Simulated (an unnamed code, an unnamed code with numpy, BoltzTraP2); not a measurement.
# How the level of theory moves the band edges of C (Diamond), part 2 of 2

Aim: how much do the gap and the masses of C (Diamond) depend on the level of theory, and what does each level cost?

unnamed code; DFT PBEsol, scalar-relativistic, plane waves, PAW (the session's first sound run).

So far, gap (eV): step 3 (curvature at the band edges, PBEsol) 4.01; step 5 (BLYP) 4.44; step 7 (r2SCAN, cutoff 500 eV) 4.35.

### 9. Curvature at the band edges, PBE (continued)

Level of this step: DFT PBE, scalar-relativistic, plane waves, PAW (unnamed code).

Principal masses from central differences at 0.008 and 0.03 1/Å; none where several bands meet, where no mass tensor could be fitted or where the gap at the point is too small for a parabola. Band extrema:

| band | point | k1 | k2 | k3 | valleys in the zone | degeneracy | E - E_VBM (eV) | direct gap there (eV) | m1 (m_e) | m2 (m_e) | m3 (m_e) | DOS mass of one valley (m_e) | conductivity mass (m_e) | non-parabolicity (1/eV) |
| --- | --- | --- | --- | --- | --- | --- | --- | --- | --- | --- | --- | --- | --- | --- |
| conduction | Γ-X 0.73 | 0 | 0.3629 | 0.3629 | 6 | 1 | 4.136 | 9.769 | 0.289 | 0.289 | 1.64 | 0.516 | 0.399 | - |
| valence | Γ | 0 | 0 | 0 | 1 | 3 | 0 | 5.594 | - | - | - | - | - | - |

The gap goes from 4.01 eV at the first level to 4.14 eV.

### 10. Self-consistent run, LDA

The same cell under LDA, so that only the level of theory changes.

This step: DFT LDA, scalar-relativistic, plane waves, PAW (unnamed code).

input.yaml reads:

```yaml
crystal:
  lattice:
    - [0.0, 1.78337, 1.78337]
    - [1.78337, 0.0, 1.78337]
    - [1.78337, 1.78337, 0.0]
  atoms:
    - { symbol: C, position: [0.5, 0.5, 0.5] }
    - { symbol: C, position: [0.75, 0.75, 0.75] }
kpoints:
  mp_grid: { grid: [12, 12, 12] }
hamiltonian:
  xc: lda
scf:
  occupations: { method: gaussian, width: 0.01 }
output:
  forces: true
  stress: true
  eigenvalues: true
  populations: true
```

Command:

```
$ dft run input.yaml --threads 4 --pin off --max-ram 9216MiB --backend cpu --events-out ev --progress --plain --runs-dir out
```

Numbers of over 12 decimals in the logs are rounded to 6 here.

The program printed:

```text
[...]
Crystal: 2 atoms, lattice volume = 11.344 Å³
Basis set: ecut = 420 eV, 229 PW (Γ)
Bands: 8, of which v1, the nominal top of the filled ones, is band 4 counted from 1 (3 counted from 0)
Symmetry: 48 space group operations
[...]
k-points: 72 of 1728
[...]
--- Stress (GPa, compression-positive) ---
      -13.091870       0.000000      -0.000000
        0.000000     -13.091870       0.000000
        0.000000      -0.000000     -13.091870
  P = ⅓ Tr σ = -13.0919 GPa (-130.919 kbar)
--- Band table (eV; the first three rows and the last of 72) ---
[...]
--- Löwdin populations: 2 sites ---
  site symbol       q [e]
     0      C      3.9871
     1      C      3.9871
  spilling = 0.003236 (of n_electrons = 8.000000)
[key lines of the parts left out:]
SCF converged after 6 iterations
Free energy (F): -485.971491 eV
Fermi energy:    15.125575 eV
```

Elapsed: 0.26 s, on 4 threads of Intel Xeon Platinum 8559C (Emerald Rapids), shared host; peak memory 0.31 GiB.

This step gave:

```yaml
free_energy: -485.9715 eV
pressure: -13.09 GPa
energy_per_atom: -242.9857 eV
gap_on_the_ground_state_mesh: 4.127 eV
direct_gap_on_the_ground_state_mesh: 5.539 eV
```

Against step 8 (now LDA), the gap on the ground-state mesh goes from 4.16 to 4.13 eV.

### 11. Curvature at the band edges, LDA

input.yaml, the sections that differ from step 10:

```yaml
scf:
  occupations: { method: gaussian, width: 0.01 }
  n_extra_bands: 8
output:
  eigenvalues: true
  eigenstates:
    kpoints:
      - [0.0, 0.364022773, 0.364022773]
      - [0.0, 0.36629343, 0.36629343]
      - [0.002270657, 0.364022773, 0.36629343]
      - [0.002270657, 0.36629343, 0.364022773]
      - [0.001605597, 0.36562837, 0.367233967]
      - [-0.001605597, 0.36562837, 0.364022773]
      - [0.001605597, 0.367233967, 0.36562837]
      - [-0.001605597, 0.364022773, 0.36562837]
      [... 98 more points cut here ...]
checkpoint:
  read: start.run
  write: ck
  compress: false
  write_wavefunctions: false
  write_every: 100000
# crystal, kpoints, hamiltonian: as in step 10
```

The program printed:

```text
[...]
Crystal: 2 atoms, lattice volume = 11.344 Å³
Basis set: ecut = 420 eV, 229 PW (Γ)
Bands: 12, of which v1, the nominal top of the filled ones, is band 4 counted from 1 (3 counted from 0)
Symmetry: 48 space group operations
[...]
k-points: 72 of 1728
[...]
Fermi energy:    15.125576 eV
[...]
--- Band table (eV; the first three rows and the last of 72) ---
  k-point 0: bands = [-8.2653, 13.0621, 13.0621, 13.0621, 18.6015, 18.6015, 18.6015, 26.5597, ... 4 higher]
  k-point 1: bands = [-8.0732, 11.8471, 12.7385, 12.7385, 19.0222, 19.0222, 19.3203, 26.6933, ... 4 higher]
  k-point 2: bands = [-7.4993, 9.3389, 12.0375, 12.0375, 19.9343, 19.9343, 20.4363, 27.0760, ... 4 higher]
  k-point 71: bands = [1.2757, 1.2757, 4.6972, 4.6972, 23.5067, 23.5067, 25.3743, 25.3743, ... 4 higher]
[key lines of the parts left out:]
SCF converged after 2 iterations
Free energy (F): -485.971491 eV
```

The job ended after 0.33 s (4 threads; peak memory 0.3 GiB).

Numbers from this step:

```yaml
gap: 4.101 eV
least_direct_gap_at_the_extrema: 5.539 eV
```

Principal masses from central differences at 0.008 and 0.03 1/Å; none where several bands meet, where no mass tensor could be fitted or where the gap at the point is too small for a parabola. Band extrema:

| band | point | k1 | k2 | k3 | valleys in the zone | degeneracy | E - E_VBM (eV) | direct gap there (eV) | m1 (m_e) | m2 (m_e) | m3 (m_e) | DOS mass of one valley (m_e) | conductivity mass (m_e) | non-parabolicity (1/eV) |
| --- | --- | --- | --- | --- | --- | --- | --- | --- | --- | --- | --- | --- | --- | --- |
| conduction | Γ-X 0.73 | 0 | 0.364 | 0.364 | 6 | 1 | 4.101 | 9.741 | 0.291 | 0.291 | 1.66 | 0.521 | 0.402 | - |
| valence | Γ | 0 | 0 | 0 | 1 | 3 | 0 | 5.539 | - | - | - | - | - | - |

The gap goes from 4.01 eV at the first level to 4.10 eV.

### 12. The levels side by side

This step: a comparison of the levels above (unnamed code with numpy post-processing).

Conductivity masses. Electrons: from the curvature at the edge. Holes: thermal values at 300 K, over all valleys and branches. CPU times add up the ground-state, band and mass runs of each level on shared hosts; where the first level's ground state is a relaxation, they do not compare like with like.

| level | gap (eV) | VBM | CBM | electron conductivity mass (mₑ) | hole conductivity mass (mₑ) | CPU (s) |
| --- | --- | --- | --- | --- | --- | --- |
| PBEsol, PAW | 4.008 | Γ | Γ–X at 0.73 | 0.395 | 0.436 | 5 |
| BLYP, PAW | 4.440 | Γ | Γ–X at 0.71 | 0.413 | 0.456 | 5 |
| r2SCAN, PAW | 4.349 | Γ | Γ–X at 0.72 | 0.387 | 0.409 | 7 |
| PBE, PAW | 4.136 | Γ | Γ–X at 0.73 | 0.399 | 0.439 | 4 |
| LDA, PAW | 4.101 | Γ | Γ–X at 0.73 | 0.402 | 0.444 | 4 |

### 13. Outcome

* PBEsol, PAW: gap 4.01 eV, Γ to Γ–X at 0.73, electron conductivity mass 0.395 mₑ
* BLYP, PAW: gap 4.44 eV, Γ to Γ–X at 0.71, electron conductivity mass 0.413 mₑ
* r2SCAN, PAW: gap 4.35 eV, Γ to Γ–X at 0.72, electron conductivity mass 0.387 mₑ
* PBE, PAW: gap 4.14 eV, Γ to Γ–X at 0.73, electron conductivity mass 0.399 mₑ
* LDA, PAW: gap 4.10 eV, Γ to Γ–X at 0.73, electron conductivity mass 0.402 mₑ

**Reading.** The electron mass stays between 0.387 and 0.413 mₑ. At the common cell the levels leave pressures from -13.1 to 11.0 GPa; each relaxed on its own would give another gap. Every level here is semilocal, and such functionals tend to give gaps that are too small, so their spread is no measure of the error. All levels share one cell, so the differences come from the level of theory, with the cutoffs and files that go with it.

[Launcher and loader lines and one remark on files are left out of these logs.]

[Logs are printed without paths, hosts, clocks, repeated set-up lines and the standing remarks that a program may print on its own settings, such as how far it seeks lower states.]

[Hosts, paths, dates, database ids (printed as entryN), source tags and the programs' standing remarks are cut or masked in the printed files.]
